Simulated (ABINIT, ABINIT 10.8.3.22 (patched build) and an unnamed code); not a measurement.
**MgS (Niningerite): one GW calculation in two programs**

Wanted: a cross-check of GW on MgS (Niningerite) between programs and kinds of potentials.

Program: ABINIT 10.8.3.22 (patched build) and the unnamed code. Level of theory: LDA and many-body steps on it, plane waves. Results are calculated unless marked as measured.

This is a report of a sequence of runs, with most program output left out.

**1. The starting structure**

Symmetry: Fm-3m, No. 225, cubic system. Conventional cell: a = 5.203 Å, b = 5.203 Å, c = 5.203 Å, α = 90.00°, β = 90.00°, γ = 90.00°. Nearest to Mg lie 6 S at 2.60 Å. S has 6 Mg at 2.60 Å nearest. Farther neighbours and most contacts between anions are not listed.

The cell and positions come from the Crystallography Open Database and are kept as given unless a step says otherwise.

**2. Empty states on the mesh, 4×4×4 mesh, 123 bands**

This step: ABINIT 10.8.3.22 (patched build); DFT, LDA, plane waves, norm-conserving pseudopotentials.

The sums over transitions need many empty states on a uniform mesh; this step solves for them.

run.abi

```
acell 3*1.0 Angstrom
rprim 
  0.000000000000 2.601650000000 2.601650000000
  2.601650000000 0.000000000000 2.601650000000
  2.601650000000 2.601650000000 0.000000000000
ntypat 2
znucl 12 16
natom 2
typat 1 2
xred 
  0.000000000000 0.000000000000 0.000000000000
  0.500000000000 0.500000000000 0.500000000000
pp_dirpath "pseudos"
pseudos "Mg.upf, S.upf"
ecut 38
ngkpt 4 4 4
nshiftk 1
shiftk 0 0 0
kptopt 1
chksymbreak 0
iscf -2
irdden 1
istwfk *1
nband 123
nbdbuf 10
tolwfr 1e-09
nstep 60
prtvol 0
indata_prefix "in"
outdata_prefix "out"
tmpdata_prefix "tmp"
```

Launch:

```bash
abinit run.abi > log
```

Hardware: 1 MPI rank of Arm Neoverse V2, shared host.

Numbers from this step:

```yaml
gap: 2.559 eV
k_of_the_valence_top: 0, 0, 0
k_of_the_conduction_bottom: 0.5, 0.5, 0
least_direct_gap: 3.476 eV
k_points_computed: 8
lowest_point_of_the_top_converged_band_above_the_valence_top: 105.9271 eV
```

On this mesh the gap is 2.559 eV.

The density comes from a self-consistent run that is not shown.

**3. Screening, 4×4×4 mesh, 50 bands, screening to 141.5 eV**

The RPA dielectric matrix is built and inverted for each q.

This step: RPA screening on LDA, plane waves, norm-conserving pseudopotentials.

run.abi: that of step 2 with these lines changed.

```diff
@@ -20,10 +20,11 @@
 chksymbreak 0
-iscf -2
-irdden 1
 istwfk *1
-nband 123
-nbdbuf 10
-tolwfr 1e-09
-nstep 60
-prtvol 0
+occopt 1
+irdwfk 1
+optdriver 3
+nband 50
+ecuteps 5.2
+inclvkb 2
+awtr 1
+symchi 1
 indata_prefix "in"
```

Launch:

```bash
abinit run.abi > log
```

Hardware: 1 MPI rank.

Numbers from this step:

* ε∞ with local fields, on this mesh, along the program's q direction: 6.525
* the same without local fields: 7.516
* plasma frequency: 25.03 eV
* plane waves in the screening matrix: 137

Local fields lower ε∞ by 13 %. On a Γ-centred mesh this coarse the value itself is usually too large, while a short band sum pulls it down.

**4. ABINIT, norm-conserving, Godby-Needs plasmon pole**

The self-energy is evaluated for the states that the input lists, and the levels follow from it, in one-shot runs by the linearised quasiparticle equation.

This step: G0W0 on LDA, plane waves, norm-conserving pseudopotentials.

run.abi: that of step 3 with these lines changed.

```diff
@@ -23,8 +23,17 @@
 irdwfk 1
-optdriver 3
+optdriver 4
 nband 50
+gwcalctyp 0
+ecutsigx 38
+symsigma 1
+nkptgw 2
+kptgw 
+  0.0000000000 0.0000000000 0.0000000000
+  0.5000000000 0.5000000000 0.0000000000
+bdgw 
+  6 12
+  7 10
 ecuteps 5.2
-inclvkb 2
-awtr 1
-symchi 1
+irdscr 1
+ppmodel 1
 indata_prefix "in"
```

Launch:

```bash
abinit run.abi > log
```

This step gave:

```yaml
g0w0_gap_on_the_points_computed: 4.302 eV
starting_gap_on_the_mesh: 2.559 eV
k_of_the_valence_top: 0, 0, 0
k_of_the_conduction_bottom: 0.5, 0.5, 0
z_at_the_valence_top: 0.783
z_at_the_conduction_bottom: 0.817
least_direct_g0w0_gap_on_the_computed_points: 5.109 eV
```

The gap on the mesh goes from 2.56 eV to 4.30 eV, a correction of +1.74 eV.

**5. Screening, 4×4×4 mesh, 50 bands, screening to 141.5 eV**

This step: RPA screening on LDA, plane waves, norm-conserving pseudopotentials.

run.abi: that of step 4 with these lines changed.

```diff
@@ -23,17 +23,14 @@
 irdwfk 1
-optdriver 4
+optdriver 3
 nband 50
-gwcalctyp 0
-ecutsigx 38
-symsigma 1
-nkptgw 2
-kptgw 
-  0.0000000000 0.0000000000 0.0000000000
-  0.5000000000 0.5000000000 0.0000000000
-bdgw 
-  6 12
-  7 10
 ecuteps 5.2
-irdscr 1
-ppmodel 1
+inclvkb 2
+awtr 1
+symchi 1
+gwcalctyp 2
+nfreqre 16
+freqremax 40 eV
+nfreqim 8
+spmeth 1
+nomegasf 120
 indata_prefix "in"
```

Launch:

```bash
abinit run.abi > log
```

This step gave:

* ε∞ with local fields, on this mesh, along the program's q direction: 6.598
* the same without local fields: 7.606
* plasma frequency: 25.03 eV
* plane waves in the screening matrix: 137

**6. ABINIT, norm-conserving, contour deformation**

This step: G0W0 on LDA, plane waves, norm-conserving pseudopotentials.

run.abi: that of step 5 with these lines changed.

```diff
@@ -23,14 +23,16 @@
 irdwfk 1
-optdriver 3
+optdriver 4
 nband 50
+gwcalctyp 2
+ecutsigx 38
+symsigma 1
+nkptgw 2
+kptgw 
+  0.0000000000 0.0000000000 0.0000000000
+  0.5000000000 0.5000000000 0.0000000000
+bdgw 
+  6 12
+  7 10
 ecuteps 5.2
-inclvkb 2
-awtr 1
-symchi 1
-gwcalctyp 2
-nfreqre 16
-freqremax 40 eV
-nfreqim 8
-spmeth 1
-nomegasf 120
+irdscr 1
 indata_prefix "in"
```

Launch:

```bash
abinit run.abi > log
```

Numbers from this step:

```yaml
g0w0_gap_on_the_points_computed: 4.299 eV
starting_gap_on_the_mesh: 2.559 eV
k_of_the_valence_top: 0, 0, 0
k_of_the_conduction_bottom: 0.5, 0.5, 0
z_at_the_valence_top: 0.767
z_at_the_conduction_bottom: 0.805
least_direct_g0w0_gap_on_the_computed_points: 5.096 eV
```

Against G0W0 in ABINIT (4×4×4 mesh, 50 bands, screening to 141.5 eV, Godby-Needs plasmon pole), the gap moves by −0.003 eV.

**7. The unnamed code, norm-conserving, Godby-Needs plasmon pole**

This step: unnamed code; G0W0 on LDA, plane waves, norm-conserving pseudopotentials.

Now the one-shot GW correction: screening in the RPA, then the self-energy of the levels asked for.

input.yaml

```yaml
crystal:
  lattice:
    - [0.0, 2.60165, 2.60165]
    - [2.60165, 0.0, 2.60165]
    - [2.60165, 2.60165, 0.0]
  atoms:
    - { symbol: Mg, position: [0.0, 0.0, 0.0] }
    - { symbol: S, position: [0.5, 0.5, 0.5] }
kpoints:
  mp_grid: { grid: [4, 4, 4] }
hamiltonian:
  xc: lda
  pseudopotentials: { kind: nc, accuracy: standard }
scf:
  occupations: { method: fixed }
gw:
  n_empty_bands: 42
  ecut_chi: 141.5
  qp_bands: [v2, c2]
  qp_kpoints: [[0.0, 0.0, 0.0], [0.5, 0.5, 0.0]]
  screening: { model: godby_needs }
  pair_densities: pseudo
  plasmon_pole_fit_frequency: 25.0282
basis:
  ecutwfc: 1034.03
```

Launch:

```bash
dft run input.yaml --threads 1 --pin off --max-ram 1382MiB --backend cpu --events-out ev --progress --plain --runs-dir out
```

Run time: 5 s. Hardware: 1 thread; peak memory 0.3 GiB.

Numbers from this step:

* G0W0 gap on the points computed: 4.274 eV
* starting gap on the mesh: 2.532 eV
* Z at the valence top: 0.7803
* Z at the conduction bottom: 0.8152
* k of the valence top: 0, 0, 0
* k of the conduction bottom: 0, -0.5, -0.5
* gap by the linearised equation: 4.284 eV

Against G0W0 in ABINIT (4×4×4 mesh, 50 bands, screening to 141.5 eV, Godby-Needs plasmon pole), the gap moves by −0.028 eV.

**8. The unnamed code, PAW, contour deformation**

This step: G0W0 on LDA, plane waves, PAW.

input.yaml, the sections that differ from step 7:

```yaml
hamiltonian:
  xc: lda
gw:
  n_empty_bands: 42
  ecut_chi: 141.5
  qp_bands: [v2, c2]
  qp_kpoints: [[0.0, 0.0, 0.0], [0.5, 0.5, 0.0]]
  screening: { model: contour_deformation }
# crystal, kpoints, scf: as in step 7
# basis: removed
```

It took 2.5 s on 1 thread; peak memory 0.26 GiB.

Numbers from this step:

- G0W0 gap on the points computed: 3.962 eV
- starting gap on the mesh: 2.531 eV
- Z at the valence top: 0.7710
- Z at the conduction bottom: 0.8065
- k of the valence top: 0, 0, 0
- k of the conduction bottom: 0, -0.5, -0.5
- gap by the linearised equation: 3.973 eV

Against G0W0 in ABINIT (4×4×4 mesh, 50 bands, screening to 141.5 eV, contour deformation), the gap moves by −0.337 eV.

**9. The unnamed code, norm-conserving, contour deformation**

This step: G0W0 on LDA, plane waves, norm-conserving pseudopotentials.

input.yaml: that of step 8 with these lines changed.

```diff
@@ -12,2 +12,3 @@
   xc: lda
+  pseudopotentials: { kind: nc, accuracy: standard }
 scf:
@@ -20 +21,4 @@
   screening: { model: contour_deformation }
+  pair_densities: pseudo
+basis:
+  ecutwfc: 1034.03
```

Run time: 5.1 s. Hardware: 1 thread; peak memory 0.26 GiB.

Numbers from this step:

- G0W0 gap on the points computed: 4.276 eV
- starting gap on the mesh: 2.532 eV
- k of the valence top: 0, 0, 0
- k of the conduction bottom: 0, -0.5, -0.5
- gap by the linearised equation: 4.291 eV

Against G0W0 in ABINIT (4×4×4 mesh, 50 bands, screening to 141.5 eV, contour deformation), the gap moves by −0.023 eV.

**10. The runs together**

Times are wall times on the hardware named with each run, good to a factor of about two.

| run | mesh | bands | screening cutoff (eV) | DFT gap (eV) | gap on the mesh (eV) | direct (eV) | ε∞ used | time |
| --- | --- | --- | --- | --- | --- | --- | --- | --- |
| ABINIT, norm-conserving, Godby-Needs plasmon pole | 4×4×4 | 50 | 141.5 | 2.559 | 4.302 | 5.109 | 6.53 | - |
| ABINIT, norm-conserving, contour deformation | 4×4×4 | 50 | 141.5 | 2.559 | 4.299 | 5.096 | 6.60 | - |
| unnamed code, norm-conserving, Godby-Needs plasmon pole | 4×4×4 | 50 | 141.5 | 2.532 | 4.274 | - | 6.58 | 5 s |
| unnamed code, PAW, contour deformation | 4×4×4 | 50 | 141.5 | 2.531 | 3.962 | - | 6.58 | 2.5 s |
| unnamed code, norm-conserving, contour deformation | 4×4×4 | 50 | 141.5 | 2.532 | 4.276 | - | 6.58 | 5.1 s |

**11. What came out**

| Property | Result |
| --- | --- |
| ABINIT, norm-conserving, Godby-Needs plasmon pole | 4.302 eV |
| ABINIT, norm-conserving, contour deformation | 4.299 eV |
| unnamed code, norm-conserving, Godby-Needs plasmon pole | 4.274 eV |
| unnamed code, PAW, contour deformation | 3.962 eV |
| unnamed code, norm-conserving, contour deformation | 4.276 eV |
| known limits | not at the basis limit; coarse k mesh |

unnamed code, norm-conserving, Godby-Needs plasmon pole lies −0.028 eV from ABINIT, norm-conserving, Godby-Needs plasmon pole; the starts differ by −0.027 eV and the shifts by −0.001 eV. The unnamed code solves the quasiparticle equation for its root while ABINIT linearises it; linearised, the unnamed code gives 4.284 eV, −0.018 eV from ABINIT. The unnamed code, PAW, contour deformation lies −0.337 eV from ABINIT, norm-conserving, contour deformation; the starts differ by −0.028 eV and the shifts by −0.309 eV. The unnamed code solves the quasiparticle equation for its root while ABINIT linearises it; linearised, the unnamed code gives 3.973 eV, −0.326 eV from ABINIT. The unnamed code, norm-conserving, contour deformation lies −0.023 eV from ABINIT, norm-conserving, contour deformation; the starts differ by −0.027 eV and the shifts by +0.004 eV. The unnamed code solves the quasiparticle equation for its root while ABINIT linearises it; linearised, the unnamed code gives 4.292 eV, −0.008 eV from ABINIT. Rows with PAW differ in potentials and in the treatment of core-valence exchange; only pairs with norm-conserving files and the same frequency model test the programs themselves. The unnamed code builds its density on the GW mesh itself and its time holds the whole chain; ABINIT read a density from a denser mesh. Bands and cutoff are finite, so the gap is not at the basis limit. The miss can reach some tenths of an eV and take either sign; the mesh is an error of its own. In the G0W0 runs levels were corrected at 2 k points alone, so a gap called «on the mesh» is the least over those, and an edge elsewhere would be missed. The 4×4×4 mesh is coarse for this cell (its supercell is 15 Å along the shortest edge). The RPA ε∞ on it, from the LDA start, is 6.58; such meshes misread the long-range screening, most where the gap is narrow.

[Paths, hosts, dates, memory and timing lines, banners, echoed tables and standing remarks are left out of the program output.]

[Logs are printed without paths, hosts, clocks, repeated set-up lines and the standing remarks that a program may print on its own settings, such as how far it seeks lower states.]

[Runs of the session that timed out or met a known fault of the program may be left out.]

[Hosts, paths, dates, database ids (printed as entryN), source tags and the programs' standing remarks are cut or masked in the printed files.]

[G0W0 gaps are taken among the corrected bands and points alone; a level outside them can change the order at an edge.]

[Where the unnamed code stands beside ABINIT at settings called matched, ABINIT's density can come from a denser mesh and the files from another edition; pairs whose starting gaps differed by over 0.03 eV were left out, so agreement reads better than it is.]
